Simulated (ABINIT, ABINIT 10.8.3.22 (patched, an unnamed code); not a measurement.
**K2LiAlH6 (Fm-3m): one start, several treatments of the self-energy**

Wanted: the gap of K2LiAlH6 (Fm-3m) under several approximations, with cost.

Calculated with ABINIT 10.8.3.22 (patched build); LDA and many-body steps on it, plane waves.

Most raw output is cut from this account.

### Step 1. Set-up

It takes space group Fm-3m (No. 225, cubic). The conventional cell has a = 7.761 Å, b = 7.761 Å, c = 7.761 Å, α = 90.00°, β = 90.00°, γ = 90.00°. Nearest to K lie 12 H at 2.75 Å. Li has 6 H at 2.11 Å nearest. Nearest to Al lie 6 H at 1.77 Å. Nearest to H lie 1 Al at 1.77 Å and 1 Li at 2.11 Å and 4 H at 2.50 Å and 4 K at 2.75 Å. Farther neighbours are not listed.

The cell and positions are those that the Materials Project relaxed with its own functionals (PBE, PBE+U or r2SCAN), kept fixed.

### Step 2. Empty states on the mesh, 2×2×2 mesh, 224 bands

This step: ABINIT 10.8.3.22 (patched build); DFT, LDA, plane waves, norm-conserving pseudopotentials.

The sums over transitions need many empty states on a uniform mesh; this step solves for them.

run.abi reads:

```
acell 3*1.0 Angstrom
rprim 
  -0.000000000000 3.880349530400 3.880349530400
  3.880349530400 0.000000000000 3.880349530400
  3.880349530400 3.880349530400 0.000000000000
ntypat 4
znucl 19 3 13 1
natom 10
typat 1 1 2 3 4 4 4 4 4 4
xred 
  0.750000000000 0.750000000000 0.750000000000
  0.250000000000 0.250000000000 0.250000000000
  0.500000000000 0.500000000000 0.500000000000
  0.000000000000 -0.000000000000 -0.000000000000
  0.772107360000 0.227892640000 0.227892640000
  0.772107360000 0.227892640000 0.772107360000
  0.227892640000 0.772107360000 0.772107360000
  0.227892640000 0.772107360000 0.227892640000
  0.227892640000 0.227892640000 0.772107360000
  0.772107360000 0.772107360000 0.227892640000
pp_dirpath "pseudos"
pseudos "K.upf, Li.upf, Al.upf, H.upf"
ecut 33
ngkpt 2 2 2
nshiftk 1
shiftk 0 0 0
kptopt 1
chksymbreak 0
iscf -2
irdden 1
istwfk *1
nband 224
nbdbuf 20
tolwfr 1e-09
nstep 60
prtvol 0
indata_prefix "in"
outdata_prefix "out"
tmpdata_prefix "tmp"
```

The run is started by

```bash
$ abinit run.abi > log
```

Elapsed: 2.9 min, on 1 MPI rank of Arm Neoverse V2, shared host; peak memory 0.16 GiB.

Numbers from this step:

```yaml
gap: 2.154 eV
k_of_the_valence_top: 0.5, 0.5, 0
k_of_the_conduction_bottom: 0, 0, 0
least_direct_gap: 2.726 eV
k_points_computed: 3
lowest_point_of_the_top_converged_band_above_the_valence_top: 70.7784 eV
```

On this mesh the gap is 2.154 eV.

The density comes from a self-consistent run that is not shown.

### Step 3. Screening, 2×2×2 mesh, 92 bands, screening to 114.3 eV

The RPA dielectric matrix is built and inverted for each q.

This step: RPA screening on LDA, plane waves, norm-conserving pseudopotentials.

run.abi: that of step 2 with these lines changed.

```diff
@@ -28,10 +28,11 @@
 chksymbreak 0
-iscf -2
-irdden 1
 istwfk *1
-nband 224
-nbdbuf 20
-tolwfr 1e-09
-nstep 60
-prtvol 0
+occopt 1
+irdwfk 1
+optdriver 3
+nband 92
+ecuteps 4.2
+inclvkb 2
+awtr 1
+symchi 1
 indata_prefix "in"
```

The run is started by

```bash
$ abinit run.abi > log
```

Run time: 29 s. Hardware: 1 MPI rank; peak memory 0.46 GiB.

Numbers from this step:

* ε∞ with local fields, on this mesh, along the program's q direction: 4.233
* the same without local fields: 4.824
* plasma frequency: 18.81 eV
* plane waves in the screening matrix: 331

Local fields lower ε∞ by 12 %. On a Γ-centred mesh this coarse the value itself is usually too large, while a short band sum pulls it down.

### Step 4. G0W0, Godby-Needs plasmon pole

The self-energy is evaluated for the states that the input lists, and the levels follow from it, in one-shot runs by the linearised quasiparticle equation.

This step: G0W0 on LDA, plane waves, norm-conserving pseudopotentials.

run.abi: that of step 3 with these lines changed.

```diff
@@ -31,8 +31,17 @@
 irdwfk 1
-optdriver 3
+optdriver 4
 nband 92
+gwcalctyp 0
+ecutsigx 33
+symsigma 1
+nkptgw 2
+kptgw 
+  0.5000000000 0.5000000000 0.0000000000
+  0.0000000000 0.0000000000 0.0000000000
+bdgw 
+  14 18
+  14 19
 ecuteps 4.2
-inclvkb 2
-awtr 1
-symchi 1
+irdscr 1
+ppmodel 1
 indata_prefix "in"
```

The run is started by

```bash
$ abinit run.abi > log
```

Elapsed: 20 s, on 1 MPI rank; peak memory 0.44 GiB.

This step gave:

```yaml
g0w0_gap_on_the_points_computed: 4.102 eV
starting_gap_on_the_mesh: 2.154 eV
k_of_the_valence_top: 0.5, 0.5, 0
k_of_the_conduction_bottom: 0, 0, 0
z_at_the_valence_top: 0.8
z_at_the_conduction_bottom: 0.826
least_direct_g0w0_gap_on_the_computed_points: 4.628 eV
```

The gap on the mesh goes from 2.15 eV to 4.10 eV, a correction of +1.95 eV.

### Step 5. G0W0, Hybertsen-Louie plasmon pole

run.abi: that of step 4 with these lines changed.

```diff
@@ -45,3 +45,3 @@
 irdscr 1
-ppmodel 1
+ppmodel 2
 indata_prefix "in"
```

The run is started by

```bash
$ abinit run.abi > log
```

Elapsed: 19 s, on 1 MPI rank; peak memory 0.44 GiB.

Numbers from this step:

* G0W0 gap on the points computed: 4.198 eV
* starting gap on the mesh: 2.154 eV
* k of the valence top: 0.5, 0.5, 0
* k of the conduction bottom: 0, 0, 0
* Z at the valence top: 0.844
* Z at the conduction bottom: 0.862
* least direct G0W0 gap on the computed points: 4.735 eV

Against G0W0 in ABINIT (2×2×2 mesh, 92 bands, screening to 114.3 eV, Godby-Needs plasmon pole), the gap moves by +0.096 eV.

### Step 6. G0W0, Engel-Farid plasmon pole

run.abi: that of step 5 with these lines changed.

```diff
@@ -45,3 +45,3 @@
 irdscr 1
-ppmodel 2
+ppmodel 4
 indata_prefix "in"
```

The run is started by

```bash
$ abinit run.abi > log
```

It took 9.8 s on 1 MPI rank; peak memory 0.44 GiB.

This step gave:

- G0W0 gap on the points computed: 4.103 eV
- starting gap on the mesh: 2.154 eV
- k of the valence top: 0.5, 0.5, 0
- k of the conduction bottom: 0, 0, 0
- least direct G0W0 gap on the computed points: 4.637 eV

Against G0W0 in ABINIT (2×2×2 mesh, 92 bands, screening to 114.3 eV, Godby-Needs plasmon pole), the gap moves by +0.001 eV.

### Step 7. One-shot COHSEX

This step: one-shot COHSEX on LDA, plane waves, norm-conserving pseudopotentials.

run.abi: that of step 6 with these lines changed.

```diff
@@ -33,3 +33,3 @@
 nband 92
-gwcalctyp 0
+gwcalctyp 7
 ecutsigx 33
@@ -45,3 +45,2 @@
 irdscr 1
-ppmodel 4
 indata_prefix "in"
```

The run is started by

```bash
$ abinit run.abi > log
```

The job ended after 4.5 s (1 MPI rank; peak memory 0.31 GiB).

Numbers from this step:

- quasiparticle gap on the points computed: 5.089 eV
- starting gap on the mesh: 2.154 eV
- k of the valence top: 0.5, 0.5, 0
- k of the conduction bottom: 0, 0, 0
- least direct quasiparticle gap on the computed points: 5.544 eV

Against G0W0 in ABINIT (2×2×2 mesh, 92 bands, screening to 114.3 eV, Godby-Needs plasmon pole), the gap moves by +0.987 eV.

### Step 8. One-shot Hartree-Fock

This step: one-shot Hartree-Fock on LDA, plane waves, norm-conserving pseudopotentials.

run.abi: that of step 7 with these lines changed.

```diff
@@ -32,4 +32,4 @@
 optdriver 4
-nband 92
-gwcalctyp 7
+nband 19
+gwcalctyp 5
 ecutsigx 33
@@ -43,4 +43,4 @@
   14 19
-ecuteps 4.2
-irdscr 1
+ixc_sigma 40
+fftgw 31
 indata_prefix "in"
```

The run is started by

```bash
$ abinit run.abi > log
```

Run time: 3.8 s. Hardware: 1 MPI rank; peak memory 0.28 GiB.

This step gave:

```
quasiparticle gap on the points computed              : 9.529 eV
starting gap on the mesh                              : 2.154 eV
k of the valence top                                  : 0.5, 0.5, 0
k of the conduction bottom                            : 0, 0, 0
least direct quasiparticle gap on the computed points : 10.02 eV
```

Against G0W0 in ABINIT (2×2×2 mesh, 92 bands, screening to 114.3 eV, Godby-Needs plasmon pole), the gap moves by +5.427 eV.

### Step 9. Screening, 2×2×2 mesh, 92 bands, screening to 114.3 eV

This step: RPA screening on LDA, plane waves, norm-conserving pseudopotentials.

run.abi: that of step 8 with these lines changed.

```diff
@@ -31,16 +31,14 @@
 irdwfk 1
-optdriver 4
-nband 19
-gwcalctyp 5
-ecutsigx 33
-symsigma 1
-nkptgw 2
-kptgw 
-  0.5000000000 0.5000000000 0.0000000000
-  0.0000000000 0.0000000000 0.0000000000
-bdgw 
-  14 18
-  14 19
-ixc_sigma 40
-fftgw 31
+optdriver 3
+nband 92
+ecuteps 4.2
+inclvkb 2
+awtr 1
+symchi 1
+gwcalctyp 2
+nfreqre 16
+freqremax 40 eV
+nfreqim 8
+spmeth 1
+nomegasf 120
 indata_prefix "in"
```

The run is started by

```bash
$ abinit run.abi > log
```

Wall time 37 s (1 MPI rank); peak memory 0.7 GiB.

This step gave:

- ε∞ with local fields, on this mesh, along the program's q direction: 4.247
- the same without local fields: 4.842
- plasma frequency: 18.81 eV
- plane waves in the screening matrix: 331

### Step 10. G0W0, contour deformation

This step: G0W0 on LDA, plane waves, norm-conserving pseudopotentials.

run.abi: that of step 9 with these lines changed.

```diff
@@ -31,14 +31,16 @@
 irdwfk 1
-optdriver 3
+optdriver 4
 nband 92
+gwcalctyp 2
+ecutsigx 33
+symsigma 1
+nkptgw 2
+kptgw 
+  0.5000000000 0.5000000000 0.0000000000
+  0.0000000000 0.0000000000 0.0000000000
+bdgw 
+  14 18
+  14 19
 ecuteps 4.2
-inclvkb 2
-awtr 1
-symchi 1
-gwcalctyp 2
-nfreqre 16
-freqremax 40 eV
-nfreqim 8
-spmeth 1
-nomegasf 120
+irdscr 1
 indata_prefix "in"
```

The run is started by

```bash
$ abinit run.abi > log
```

It took 14 s on 1 MPI rank; peak memory 0.57 GiB.

Numbers from this step:

- G0W0 gap on the points computed: 4.077 eV
- starting gap on the mesh: 2.154 eV
- k of the valence top: 0.5, 0.5, 0
- k of the conduction bottom: 0, 0, 0
- least direct G0W0 gap on the computed points: 4.598 eV

Against G0W0 in ABINIT (2×2×2 mesh, 92 bands, screening to 114.3 eV, Godby-Needs plasmon pole), the gap moves by −0.025 eV.

### Step 11. The runs together

Times are wall times on 1 MPI rank of Arm Neoverse V2, shared host, good to a factor of about two. A run's time includes the screening step that it read.

```csv
run,mesh,bands,screening cutoff (eV),DFT gap (eV),gap on the mesh (eV),direct (eV),ε∞ used,time
"G0W0, Godby-Needs plasmon pole",2×2×2,92,114.3,2.154,4.102,4.628,4.23,49 s
"G0W0, Hybertsen-Louie plasmon pole",2×2×2,92,114.3,2.154,4.198,4.735,4.23,48 s
"G0W0, Engel-Farid plasmon pole",2×2×2,92,114.3,2.154,4.103,4.637,4.23,39 s
one-shot COHSEX,2×2×2,92,114.3,2.154,5.089,5.544,4.23,34 s
one-shot Hartree-Fock,2×2×2,-,-,2.154,9.529,10.017,-,3.8 s
"G0W0, contour deformation",2×2×2,92,114.3,2.154,4.077,4.598,4.25,50 s
```

### Step 12. Summary of results

| Quantity | Value |
| --- | --- |
| G0W0, Godby-Needs plasmon pole | 4.102 eV |
| G0W0, Hybertsen-Louie plasmon pole | 4.198 eV |
| G0W0, Engel-Farid plasmon pole | 4.103 eV |
| one-shot COHSEX | 5.089 eV |
| one-shot Hartree-Fock | 9.529 eV |
| G0W0, contour deformation | 4.077 eV |
| known limits | not at the basis limit; coarse k mesh |

G0W0, Hybertsen-Louie plasmon pole: +0.096 eV against G0W0, Godby-Needs plasmon pole. G0W0, Engel-Farid plasmon pole: no change against G0W0, Godby-Needs plasmon pole. One-shot COHSEX: +0.987 eV against G0W0, Godby-Needs plasmon pole. One-shot Hartree-Fock: +5.427 eV against G0W0, Godby-Needs plasmon pole. G0W0, contour deformation: −0.025 eV against G0W0, Godby-Needs plasmon pole. Bare exchange alone opens the gap to 9.53 eV; against G0W0, correlation takes back 5.43 eV. Static COHSEX lies above G0W0: it lacks the factor Z and overstates the Coulomb hole of the filled states. Bands and cutoff are finite, so the gap is not at the basis limit. The miss can reach some tenths of an eV and take either sign; the mesh is an error of its own. In the G0W0 runs levels were corrected at 2 k points alone, so a gap called «on the mesh» is the least over those, and an edge elsewhere would be missed. The 2×2×2 mesh is coarse for this cell, which bears on the long-range parts of exchange and screening.

[Paths, hosts, dates, memory and timing lines, banners, echoed tables and standing remarks are left out of the program output.]

[Logs are printed without paths, hosts, clocks, repeated set-up lines and the standing remarks that a program may print on its own settings, such as how far it seeks lower states.]

[Runs of the session that timed out or met a known fault of the program may be left out.]

[Hosts, paths, dates, database ids (printed as entryN), source tags and the programs' standing remarks are cut or masked in the printed files.]

[G0W0 gaps are taken among the corrected bands and points alone; a level outside them can change the order at an edge.]

[Where the unnamed code stands beside ABINIT at settings called matched, ABINIT's density can come from a denser mesh and the files from another edition; pairs whose starting gaps differed by over 0.03 eV were left out, so agreement reads better than it is.]
